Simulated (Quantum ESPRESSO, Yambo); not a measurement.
# Excitons of NaC (Immm): kernels and approximations, part 2 of 3

Wanted: excitons and ε₂ of NaC (Immm).

Quantum ESPRESSO 7.5 and Yambo 5.3.0; PBE and many-body steps on it, plane waves. Known limits of the many-body steps: not at the basis limit; bindings not settled in the k mesh.

So far. Step 4 (Screening and self-energy, 4×4×4 mesh, 119 bands …): The gap on the mesh goes from 3.49 eV to 5.60 eV, a correction of +2.11 eV. Step 5 (Excitons): The lowest state lies at 4.114 eV, 1.519 eV under the direct gap.

## (6) Levels from G0W0

This step: Bethe-Salpeter equation on PBE with G0W0 levels, plane waves, norm-conserving pseudopotentials.

bse4.in

```
optics
bss
bse
em1s
dipoles
rim_cut
RandQpts= 1000000
RandGvec= 1 RL
Chimod= "HARTREE"
BSKmod= "SEX"
BSEmod= "resonant"
BSSmod= "d"
BSENGexx= 30 Ry
BSENGBlk= 6 Ry
% BSEQptR
 1 | 1 |
%
% BSEBands
 11 | 16 |
%
% BEnRange
 0 | 9 | eV
%
% BDmRange
 0.1 | 0.1 | eV
%
BEnSteps= 181
% BLongDir
 1 | 0 | 0 |
%
% BndsRnXs
 1 | 62 |
%
NGsBlkXs= 6 Ry
% LongDrXs
 1 | 1 | 1 |
%
KfnQPdb= "E < ./gw1/ndb.QP"
WRbsWF
```

Run with:

```console
OMP_NUM_THREADS=1 mpirun -n 4 yambo -F bse4.in -J bse4,bse3_W -C bse4 > bse4.log
```

The program printed:

```text
 Yambo, version 5.3.0

 [02] CORE Variables Setup
 =========================

  [... cell, symmetries and grids as in the set-up ...]

  [02.05] Energies & Occupations
  ==============================

  [X] === General ===
  [X] Electronic Temperature                        :  0.000000  0.000000 [eV K]
  [X] Bosonic    Temperature                        :  0.000000  0.000000 [eV K]
  [X] Finite Temperature mode                       : no
  [X] El. density                                   :  0.36004E+24 [cm-3]
  [X] Fermi Level                                   :  1.274776 [eV]

  [X] === Gaps and Widths ===
  [X] Conduction Band Min                           :  3.485024 [eV]
  [X] Valence Band Max                              :  0.000000 [eV]
  [X] Filled Bands                                  :  13
  [X] Empty Bands                                   :   14  119
  [X] Direct Gap                                    :  3.516905 [eV]
  [X] Direct Gap localized at k                     :  3
  [X] Indirect Gap                                  :  3.485024 [eV]
  [X] Indirect Gap between kpts                     :  11   3
  [X] Last valence band width                       :  0.696901 [eV]
  [X] 1st conduction band width                     :  2.361119 [eV]

 [03] Transferred momenta grid and indexing
 ==========================================

 IBZ Q-points                                      :  18
 BZ  Q-points                                      :   64

 K/Q-points units:
 rlu = crystal or reduced units; cc = cartesian coordinates; iku = interal k-units

 Q [ 1]         [rlu]:  0.000000  0.000000  0.000000
 Q [ 2]         [rlu]:  0.17156E-16 -0.73269E-18  0.25000
 Q [ 3]         [rlu]: -0.79274E-16  0.46428E-16 -0.50000
[...]
[K+QP] === Gaps and Widths ===
  [K+QP] Conduction Band Min                        :  5.597485 [eV]
  [K+QP] Valence Band Max                           :  0.000000 [eV]
  [K+QP] Filled Bands                               :  13
  [K+QP] Empty Bands                                :   14  119
  [K+QP] Direct Gap                                 :  5.632718 [eV]
  [K+QP] Direct Gap localized at k                  :  3
  [K+QP] Indirect Gap                               :  5.597485 [eV]
  [K+QP] Indirect Gap between kpts                  :  11   3
  [K+QP] Last valence band width                    :  0.823725 [eV]
  [K+QP] 1st conduction band width                  :  2.521797 [eV]

  [coarse-grid] Minimum Bare Gap        [ev]:  3.485024
  [coarse-grid] Minimum Gap Correction  [ev]:  2.112461

  Eqp @ K [ 1]
  -50.35486 -50.34512 -22.31635 -22.31235 -22.30302 -22.28456 -22.26764 -22.24035
  -12.23194  -2.99811  -1.90931  -0.92714  -0.82372   7.06283   7.78966   8.77568
   12.09964  13.42159  13.78843  13.94136  14.42686  15.00926  16.84967  16.86067
[...]
Eqp @ K [ 2]
[...]
Eqp @ K [ 3]
[...]
Eqp @ K [ 8]
[...]
Eqp @ K [ 9]
[...]
[... 19 further rows ...]
   10.12869  10.98423  12.38804  13.77851  17.05463  17.35647  18.43571  19.63457
   20.30710  20.98975  20.99650  21.33362  21.55393  22.33302  23.03506  24.42957

 [06] Dipoles
 ============

  [06.01] Setup: observables and procedures
  =========================================

  [WARNING] [r,Vnl^pseudo] included in position and velocity dipoles.

  [WARNING] In case H contains other non local terms, these are neglected

 [07] Static Dielectric Matrix
 =============================

    [08.01.05.02] Main kernel loop
    ==============================

    [08.01.05.03] Wave-Function Phases
    ==================================

    [BSE] WF phases found       :  78.47222 [o/o]

   [08.01.06] BSE solver(s) @q1
   ============================

   [08.01.07] Diago Solver @q1
   ===========================

 [11] Game Over & Game summary
```

Numbers from this step:

* transitions in the window: 576
* direct gap of the transition levels: 5.633 eV
* lowest state: 4.303 eV
* first strong exciton (over a fiftieth of the strongest listed): 5.604 eV
* binding of the lowest state below the direct gap: 1.330 eV
* Coulomb term of one mesh cell: 1.000 eV

The binding is 1.3 times the screened Coulomb term of one mesh cell (1.00 eV), so it is not shown settled.

The lowest state lies at 4.303 eV, 1.330 eV under the direct gap.

The ε₂ has structure finer than the step of the table below, so its rows give means over 0.25 eV, whole bins alone (the curve runs from 0 to 9 eV). Peaks (eV: height): BSE 6.400: 3.10, 6.800: 2.82, 7.100: 2.51; no electron-hole interaction 8.250: 2.21, 8.850: 2.91.

Field along x; broadening 0.1 eV; transition window only. Limits: finite bands, cutoff and mesh; exciton not shown settled in the k mesh. The ε₂ by photon energy; means over each step:

| photon energy (eV) | BSE | no electron-hole interaction |
| --- | --- | --- |
| 0.25 | 0.00365 | 0.00228 |
| 0.50 | 0.00394 | 0.00242 |
| 0.75 | 0.00427 | 0.00257 |
| 1.00 | 0.00464 | 0.00274 |
| 1.25 | 0.00506 | 0.00293 |
| 1.50 | 0.00555 | 0.00313 |
| 1.75 | 0.00610 | 0.00336 |
| 2.00 | 0.00675 | 0.00362 |
| 2.25 | 0.00752 | 0.00391 |
| 2.50 | 0.00842 | 0.00423 |
| 2.75 | 0.00950 | 0.00460 |
| 3.00 | 0.0108 | 0.00502 |
| 3.25 | 0.0124 | 0.00550 |
| 3.50 | 0.0145 | 0.00605 |
| 3.75 | 0.0171 | 0.00670 |
| 4.00 | 0.0205 | 0.00746 |
| 4.25 | 0.0252 | 0.00837 |
| 4.50 | 0.0320 | 0.00947 |
| 4.75 | 0.0426 | 0.0108 |
| 5.00 | 0.0615 | 0.0125 |
| 5.25 | 0.109 | 0.0147 |
| 5.50 | 0.370 | 0.0175 |
| 5.75 | 0.412 | 0.0216 |
| 6.00 | 0.729 | 0.0282 |
| 6.25 | 2.21 | 0.0426 |
| 6.50 | 2.48 | 0.108 |
| 6.75 | 2.51 | 0.130 |
| 7.00 | 2.31 | 0.253 |
| 7.25 | 2.07 | 0.221 |
| 7.50 | 1.65 | 0.538 |
| 7.75 | 0.953 | 0.839 |
| 8.00 | 0.776 | 1.56 |
| 8.25 | 0.735 | 1.97 |
| 8.50 | 0.639 | 1.44 |
| 8.75 | 0.439 | 2.35 |

## (7) Triplet (no exchange term)

This step: Bethe-Salpeter equation on PBE with a scissors shift, plane waves, norm-conserving pseudopotentials.

bse5.in, as its differences from bse4.in of step 6:

```diff
@@ -12,3 +12,3 @@
 BSSmod= "d"
-BSENGexx= 30 Ry
+BSENGexx= 1 RL
 BSENGBlk= 6 Ry
@@ -37,3 +37,5 @@
 %
-KfnQPdb= "E < ./gw1/ndb.QP"
+% KfnQP_E
+ 2.116 | 1.0 | 1.0 |
+%
 WRbsWF
```

Run with:

```console
OMP_NUM_THREADS=1 mpirun -n 4 yambo -F bse5.in -J bse5,bse3_W -C bse5 > bse5.log
```

The program printed:

```text
 Yambo, version 5.3.0

 [02] CORE Variables Setup
 =========================

  [... cell, symmetries and grids as in the set-up ...]

  [02.05] Energies & Occupations
  ==============================

  [X] === General ===
  [X] Electronic Temperature                        :  0.000000  0.000000 [eV K]
  [X] Bosonic    Temperature                        :  0.000000  0.000000 [eV K]
  [X] Finite Temperature mode                       : no
  [X] El. density                                   :  0.36004E+24 [cm-3]
  [X] Fermi Level                                   :  1.274776 [eV]

  [X] === Gaps and Widths ===
  [X] Conduction Band Min                           :  3.485024 [eV]
  [X] Valence Band Max                              :  0.000000 [eV]
  [X] Filled Bands                                  :  13
  [X] Empty Bands                                   :   14  119
  [X] Direct Gap                                    :  3.516905 [eV]
  [X] Direct Gap localized at k                     :  3
  [X] Indirect Gap                                  :  3.485024 [eV]
  [X] Indirect Gap between kpts                     :  11   3
  [X] Last valence band width                       :  0.696901 [eV]
  [X] 1st conduction band width                     :  2.361119 [eV]

 [03] Transferred momenta grid and indexing
 ==========================================

 IBZ Q-points                                      :  18
 BZ  Q-points                                      :   64

 K/Q-points units:
 rlu = crystal or reduced units; cc = cartesian coordinates; iku = interal k-units

 Q [ 1]         [rlu]:  0.000000  0.000000  0.000000
 Q [ 2]         [rlu]:  0.17156E-16 -0.73269E-18  0.25000
 Q [ 3]         [rlu]: -0.79274E-16  0.46428E-16 -0.50000
[...]
[K+QP] === Gaps and Widths ===
  [K+QP] Conduction Band Min                        :  5.601024 [eV]
  [K+QP] Valence Band Max                           :  0.000000 [eV]
  [K+QP] Filled Bands                               :  13
  [K+QP] Empty Bands                                :   14  119
  [K+QP] Direct Gap                                 :  5.632905 [eV]
  [K+QP] Direct Gap localized at k                  :  3
  [K+QP] Indirect Gap                               :  5.601024 [eV]
  [K+QP] Indirect Gap between kpts                  :  11   3
  [K+QP] Last valence band width                    :  0.696901 [eV]
  [K+QP] 1st conduction band width                  :  2.361119 [eV]

  [coarse-grid] Minimum Bare Gap        [ev]:  3.485024
  [coarse-grid] Minimum Gap Correction  [ev]:  2.116000

  Eqp @ K [ 1]
  -50.00723 -49.99749 -21.96872 -21.96472 -21.95539 -21.93693 -21.92001 -21.89272
  -11.88431  -2.65048  -1.56168  -0.78811  -0.69690   6.53078   7.79171   7.95860
   11.28255  12.60451  12.97135  13.12428  13.60977  14.19218  16.03259  16.04359
[...]
Eqp @ K [ 2]
[...]
Eqp @ K [ 3]
[...]
Eqp @ K [ 8]
[...]
Eqp @ K [ 9]
[...]
[... 19 further rows ...]
    9.13508   9.99062  11.39443  12.78490  16.06102  16.36286  17.44210  18.64096
   19.31349  19.99614  20.00289  20.34001  20.56033  21.33941  22.04146  23.43597

 [06] Dipoles
 ============

  [06.01] Setup: observables and procedures
  =========================================

  [WARNING] [r,Vnl^pseudo] included in position and velocity dipoles.

  [WARNING] In case H contains other non local terms, these are neglected

 [07] Static Dielectric Matrix
 =============================

    [08.01.05.02] Main kernel loop
    ==============================

    [08.01.05.03] Wave-Function Phases
    ==================================

    [BSE] WF phases found       :  78.47222 [o/o]

   [08.01.06] BSE solver(s) @q1
   ============================

   [08.01.07] Diago Solver @q1
   ===========================

 [11] Game Over & Game summary
```

The lowest triplet lies at 3.406 eV; without spin-orbit coupling triplets are dark, so no spectrum is read.

## (8) Beyond Tamm-Dancoff

bse6.in, as its differences from bse5.in of step 7:

```diff
@@ -10,5 +10,5 @@
 BSKmod= "SEX"
-BSEmod= "resonant"
+BSEmod= "coupling"
 BSSmod= "d"
-BSENGexx= 1 RL
+BSENGexx= 30 Ry
 BSENGBlk= 6 Ry
```

Run with:

```console
OMP_NUM_THREADS=1 mpirun -n 4 yambo -F bse6.in -J bse6,bse3_W -C bse6 > bse6.log
```

The program printed:

```text
 Yambo, version 5.3.0

 [02] CORE Variables Setup
 =========================

  [... cell, symmetries and grids as in the set-up ...]

  [02.05] Energies & Occupations
  ==============================

  [X] === General ===
  [X] Electronic Temperature                        :  0.000000  0.000000 [eV K]
  [X] Bosonic    Temperature                        :  0.000000  0.000000 [eV K]
  [X] Finite Temperature mode                       : no
  [X] El. density                                   :  0.36004E+24 [cm-3]
[...]
=========================================

  [WARNING] [r,Vnl^pseudo] included in position and velocity dipoles.

  [WARNING] In case H contains other non local terms, these are neglected

 [07] Static Dielectric Matrix
 =============================

    [08.01.05.02] Main kernel loop
    ==============================

    [08.01.05.03] Wave-Function Phases
    ==================================

    [BSE] WF phases found       :  78.47222 [o/o]

   [08.01.06] BSE solver(s) @q1
   ============================

   [08.01.07] Diago Solver @q1
   ===========================

   [WARNING] Parallel non-herm diag not yet implemented. Switching to LK

 [11] Game Over & Game summary
```

This step gave:

- transitions in the window: 576
- direct gap of the transition levels: 5.633 eV
- lowest state: 4.056 eV
- first strong exciton (over a fiftieth of the strongest listed): 5.375 eV
- binding of the lowest state below the direct gap: 1.577 eV
- Coulomb term of one mesh cell: 1.000 eV

The binding is 1.6 times the screened Coulomb term of one mesh cell (1.00 eV), so it is not shown settled.

The lowest state lies at 4.056 eV, 1.577 eV under the direct gap.

The ε₂ has structure finer than the step of the table below, so its rows give means over 0.25 eV, whole bins alone (the curve runs from 0 to 9 eV). Peaks (eV: height): BSE 5.900: 4.23, 6.700: 2.03, 7.100: 3.01; no electron-hole interaction 7.700: 1.69, 8.700: 2.42.

Field along x; broadening 0.1 eV; transition window only. Limits: finite bands, cutoff and mesh; exciton not shown settled in the k mesh. ε₂ against photon energy; means over each step:

| photon energy (eV) | BSE | no electron-hole interaction |
| --- | --- | --- |
| 0.25 | 5.6e-4 | 2.8e-4 |
| 0.50 | 0.00113 | 5.5e-4 |
| 0.75 | 0.00172 | 8.4e-4 |
| 1.00 | 0.00234 | 0.00113 |
| 1.25 | 0.00301 | 0.00144 |
| 1.50 | 0.00374 | 0.00177 |
| 1.75 | 0.00455 | 0.00211 |
| 2.00 | 0.00547 | 0.00249 |
| 2.25 | 0.00652 | 0.00289 |
| 2.50 | 0.00775 | 0.00334 |
| 2.75 | 0.00923 | 0.00384 |
| 3.00 | 0.0110 | 0.00440 |
| 3.25 | 0.0132 | 0.00504 |
| 3.50 | 0.0161 | 0.00577 |
| 3.75 | 0.0198 | 0.00662 |
| 4.00 | 0.0250 | 0.00763 |
| 4.25 | 0.0324 | 0.00885 |
| 4.50 | 0.0439 | 0.0103 |
| 4.75 | 0.0641 | 0.0122 |
| 5.00 | 0.110 | 0.0146 |
| 5.25 | 0.323 | 0.0178 |
| 5.50 | 0.503 | 0.0223 |
| 5.75 | 1.59 | 0.0293 |
| 6.00 | 3.05 | 0.0435 |
| 6.25 | 1.56 | 0.100 |
| 6.50 | 1.34 | 0.139 |
| 6.75 | 1.73 | 0.246 |
| 7.00 | 2.14 | 0.667 |
| 7.25 | 2.24 | 0.777 |
| 7.50 | 1.07 | 1.32 |
| 7.75 | 1.05 | 1.36 |
| 8.00 | 0.717 | 1.01 |
| 8.25 | 0.721 | 1.59 |
| 8.50 | 0.407 | 1.83 |
| 8.75 | 0.288 | 2.15 |

## (9) Finite momentum (q 2)

bse7.in, as its differences from bse6.in of step 8:

```diff
@@ -10,3 +10,3 @@
 BSKmod= "SEX"
-BSEmod= "coupling"
+BSEmod= "resonant"
 BSSmod= "d"
@@ -15,6 +15,6 @@
 % BSEQptR
- 1 | 1 |
+ 2 | 2 |
 %
 % BSEBands
- 11 | 16 |
+ 11 | 15 |
 %
```

Run with:

```console
OMP_NUM_THREADS=1 mpirun -n 4 yambo -F bse7.in -J bse7,bse3_W -C bse7 > bse7.log
```

The program printed:

```text
 Yambo, version 5.3.0

 [02] CORE Variables Setup
 =========================

  [... cell, symmetries and grids as in the set-up ...]

  [02.05] Energies & Occupations
  ==============================

  [X] === General ===
  [X] Electronic Temperature                        :  0.000000  0.000000 [eV K]
  [X] Bosonic    Temperature                        :  0.000000  0.000000 [eV K]
  [X] Finite Temperature mode                       : no
  [X] El. density                                   :  0.36004E+24 [cm-3]
[...]
[06] Dipoles
 ============

  [06.01] Setup: observables and procedures
  =========================================

  [WARNING] [r,Vnl^pseudo] included in position and velocity dipoles.

  [WARNING] In case H contains other non local terms, these are neglected

 [07] Static Dielectric Matrix
 =============================

    [08.01.05.02] Main kernel loop
    ==============================

    [08.01.05.03] Wave-Function Phases
    ==================================

    [BSE] WF phases found       :  78.47222 [o/o]

   [08.01.06] BSE solver(s) @q2
   ============================

   [08.01.07] Diago Solver @q2
   ===========================

 [11] Game Over & Game summary
```

This step gave:

```yaml
transitions_in_the_window: 384
lowest_state: 4.411 eV
first_strong_exciton_over_a_fiftieth_of_the_strongest_listed: 4.411 eV
```

The lowest state lies at 4.411 eV.

## (10) Finite momentum (q 3)

bse8.in, as its differences from bse7.in of step 9:

```diff
@@ -15,3 +15,3 @@
 % BSEQptR
- 2 | 2 |
+ 3 | 3 |
 %
```

Run with:

```console
OMP_NUM_THREADS=1 mpirun -n 4 yambo -F bse8.in -J bse8,bse3_W -C bse8 > bse8.log
```

The program printed:

```text
 Yambo, version 5.3.0

 [02] CORE Variables Setup
 =========================

  [... cell, symmetries and grids as in the set-up ...]

  [02.05] Energies & Occupations
  ==============================

  [X] === General ===
  [X] Electronic Temperature                        :  0.000000  0.000000 [eV K]
  [X] Bosonic    Temperature                        :  0.000000  0.000000 [eV K]
  [X] Finite Temperature mode                       : no
  [X] El. density                                   :  0.36004E+24 [cm-3]
[...]
[06] Dipoles
 ============

  [06.01] Setup: observables and procedures
  =========================================

  [WARNING] [r,Vnl^pseudo] included in position and velocity dipoles.

  [WARNING] In case H contains other non local terms, these are neglected

 [07] Static Dielectric Matrix
 =============================

    [08.01.05.02] Main kernel loop
    ==============================

    [08.01.05.03] Wave-Function Phases
    ==================================

    [BSE] WF phases found       :  78.47222 [o/o]

   [08.01.06] BSE solver(s) @q3
   ============================

   [08.01.07] Diago Solver @q3
   ===========================

 [11] Game Over & Game summary
```

This step gave:

- transitions in the window: 384
- lowest state: 4.634 eV
- first strong exciton (over a fiftieth of the strongest listed): 4.634 eV

The lowest state lies at 4.634 eV.

## (11) RPA with local fields (no direct term)

bse9.in

```
optics
bss
bse
em1s
dipoles
rim_cut
RandQpts= 1000000
RandGvec= 1 RL
Chimod= "HARTREE"
BSKmod= "HARTREE"
BSEmod= "resonant"
BSSmod= "h"
BSENGexx= 30 Ry
BSENGBlk= 6 Ry
% BSEQptR
 1 | 1 |
%
% BSEBands
 10 | 17 |
%
% BEnRange
 0 | 11 | eV
%
% BDmRange
 0.1 | 0.1 | eV
%
BEnSteps= 111
% BLongDir
 1 | 0 | 0 |
%
% BndsRnXs
 1 | 62 |
%
NGsBlkXs= 6 Ry
% LongDrXs
 1 | 1 | 1 |
%
% KfnQP_E
 2.116 | 1.0 | 1.0 |
%
BSHayTrs= -0.02
```

Run with:

```console
OMP_NUM_THREADS=1 mpirun -n 4 yambo -F bse9.in -J bse9,bse3_W -C bse9 > bse9.log
```

The program printed:

```text
 Yambo, version 5.3.0

 [02] CORE Variables Setup
 =========================

  [... cell, symmetries and grids as in the set-up ...]

  [02.05] Energies & Occupations
  ==============================

  [X] === General ===
  [X] Electronic Temperature                        :  0.000000  0.000000 [eV K]
  [X] Bosonic    Temperature                        :  0.000000  0.000000 [eV K]
  [X] Finite Temperature mode                       : no
  [X] El. density                                   :  0.36004E+24 [cm-3]
[...]
[08.02] BSE solver(s) @q1
  =========================

  [08.03] Haydock Solver in the optics basis @q1 using the hermitian scheme
  =========================================================================

  Accuracy (requested)      : -0.020000 [o/o]

  [WARNING] [EPS_extend] Possible inaccuracy in the EPS prolungation

  [WARNING] [EPS_extend] Possible inaccuracy in the EPS prolungation

  [WARNING] [EPS_extend] Possible inaccuracy in the EPS prolungation

[...]
[WARNING] [EPS_extend] Possible inaccuracy in the EPS prolungation

  [WARNING] [EPS_extend] Possible inaccuracy in the EPS prolungation
  Iterations                :  100

 [11] Game Over & Game summary
```

This step gave:

| Item | Value |
| --- | --- |
| transitions in the window | 1024 |
| direct gap of the transition levels | 5.633 eV |

The ε₂ has structure finer than the step of the table below, so its rows give means over 0.5 eV, whole bins alone (the curve runs from 0 to 11 eV). Peaks (eV: height): BSE 7.70: 1.56, 9.10: 4.08, 10.30: 4.03, 10.70: 3.98; no electron-hole interaction 7.70: 1.75, 9.00: 6.76, 9.70: 5.41, 10.20: 5.71.

Field along x; broadening 0.1 eV; transition window only. Limits: finite bands, cutoff and mesh. ε₂ against photon energy; means over each step:

| photon energy (eV) | BSE | no electron-hole interaction |
| --- | --- | --- |
| 0.5 | 0.00488 | 0.00566 |
| 1.0 | 0.00546 | 0.00637 |
| 1.5 | 0.00616 | 0.00722 |
| 2.0 | 0.00701 | 0.00827 |
| 2.5 | 0.00807 | 0.00957 |
| 3.0 | 0.00941 | 0.0112 |
| 3.5 | 0.0111 | 0.0134 |
| 4.0 | 0.0135 | 0.0163 |
| 4.5 | 0.0168 | 0.0204 |
| 5.0 | 0.0217 | 0.0265 |
| 5.5 | 0.0304 | 0.0371 |
| 6.0 | 0.0576 | 0.0677 |
| 6.5 | 0.147 | 0.169 |
| 7.0 | 0.570 | 0.634 |
| 7.5 | 1.15 | 1.29 |
| 8.0 | 1.03 | 1.25 |
| 8.5 | 1.79 | 2.30 |
| 9.0 | 2.96 | 4.84 |
| 9.5 | 1.64 | 3.50 |
| 10.0 | 2.33 | 3.85 |
| 10.5 | 3.25 | 3.61 |

(Part 2 of 3 ends here.)

[Paths, hosts, dates, memory and timing lines, banners, echoed tables and standing remarks are left out of the program output.]

[Logs are printed without paths, hosts, clocks, repeated set-up lines and the standing remarks that a program may print on its own settings, such as how far it seeks lower states.]

[Runs of the session that timed out or met a known fault of the program may be left out.]

[Hosts, paths, dates, database ids (printed as entryN), source tags and the programs' standing remarks are cut or masked in the printed files.]
